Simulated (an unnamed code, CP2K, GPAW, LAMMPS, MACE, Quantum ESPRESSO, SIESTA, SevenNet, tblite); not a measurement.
**Other levels on glassy 97GeO2-3Na2O (mol %) (93 atoms)**

Density of this cell: 3.69 g/cm³. The cell holds 93 atoms: 30 Ge, 2 Na and 61 O. Its edges and angles: a = 11.292 Å, b = 11.292 Å, c = 11.292 Å, α = 90.0°, β = 90.0°, γ = 90.0°. 93 atoms (30 Ge, 2 Na, 61 O) placed at random at 3.66 g/cm³, melted at 4000 K for 10 ps at fixed volume with the Morse and Coulomb pair potential with partial charges (Pedone, Malavasi, Menziani, Cormack and Segre, J. Phys. Chem. B 110, 11780 (2006)). Quenched from 4000 K to 300 K at 60 K/ps and fixed volume, held 10 ps at zero pressure.

Geometry: as built.

The reference, a calculation:

```
method                                           : Kohn-Sham DFT, PBE, PAW, plane waves (unnamed code); cutoff 420 eV, Γ point, fermi-dirac smearing of 0.05 eV; PAW set soft_2
r.m.s. force component                           : 1.225 eV/Å
longest force                                    : 4.214 eV/Å
pressure                                         : 7.004 GPa
gap (highest filled to lowest empty level) : 0.96 eV
SCF cycles                                       : 9
time                                             : 23 s on 4 threads of Arm Neoverse V2, shared host
CPU time                                         : 89 s
```

Runs, in no order:
A. CP2K PBE, DZVP-MOLOPT-SR, 1200/50 Ry, OT DIIS: Kohn-Sham DFT, PBE, GTH-PBE pseudopotentials, Gaussian and plane waves, DZVP-MOLOPT-SR-GTH, orbital transformation
B. MACE MP-0b2 small potential: machine-learned interatomic potential MACE MP-0b2 small, trained on PBE(+U) plane-wave data
C. GPAW PBE, LCAO dzp, h 0.16 Å: Kohn-Sham DFT, PBE, PAW, atomic orbitals (dzp)
D. QE PBE, sssp-1.3.0-efficiency, 60/480 Ry: Kohn-Sham DFT, PBE, SSSP efficiency 1.3.0 pseudopotentials, plane waves
E. SIESTA PBE, DZP, shift 0.01 Ry, mesh 500 Ry: Kohn-Sham DFT, PBE, PseudoDojo 0.4.1 norm-conserving pseudopotentials (converted to PSML), numerical atomic orbitals (DZP), diagonalisation

Q: Order them from the smallest to the largest r.m.s. force difference.

D, A, B, E, C.

```csv
run,"Δ force, r.m.s. (meV/Å)",share of r.m.s. force (%)
"D. QE PBE, sssp-1.3.0-efficiency, 60/480 Ry",14.3,1.17
"A. CP2K PBE, DZVP-MOLOPT-SR, 1200/50 Ry, OT DIIS",93.7,7.65
B. MACE MP-0b2 small potential,167,13.7
"E. SIESTA PBE, DZP, shift 0.01 Ry, mesh 500 Ry",328,26.7
"C. GPAW PBE, LCAO dzp, h 0.16 Å",459,37.5
```

Machine-learned potentials mimic data converged in k, so the reference's own k-point error enters their differences. The network of bonds at the start is that of the classical potential that made the cell, and needn't be the one that DFT or experiment would give. The electronic-structure runs sample only Γ, in a cell whose shortest periodic width is 11 Å.

[Logs are printed without paths, hosts, clocks, repeated set-up lines and the standing remarks that a program may print on its own settings, such as how far it seeks lower states.]

[Hosts, paths, dates, database ids (printed as entryN), source tags and the programs' standing remarks are cut or masked in the printed files.]

[This study's Quantum ESPRESSO runs used version 7.5.]
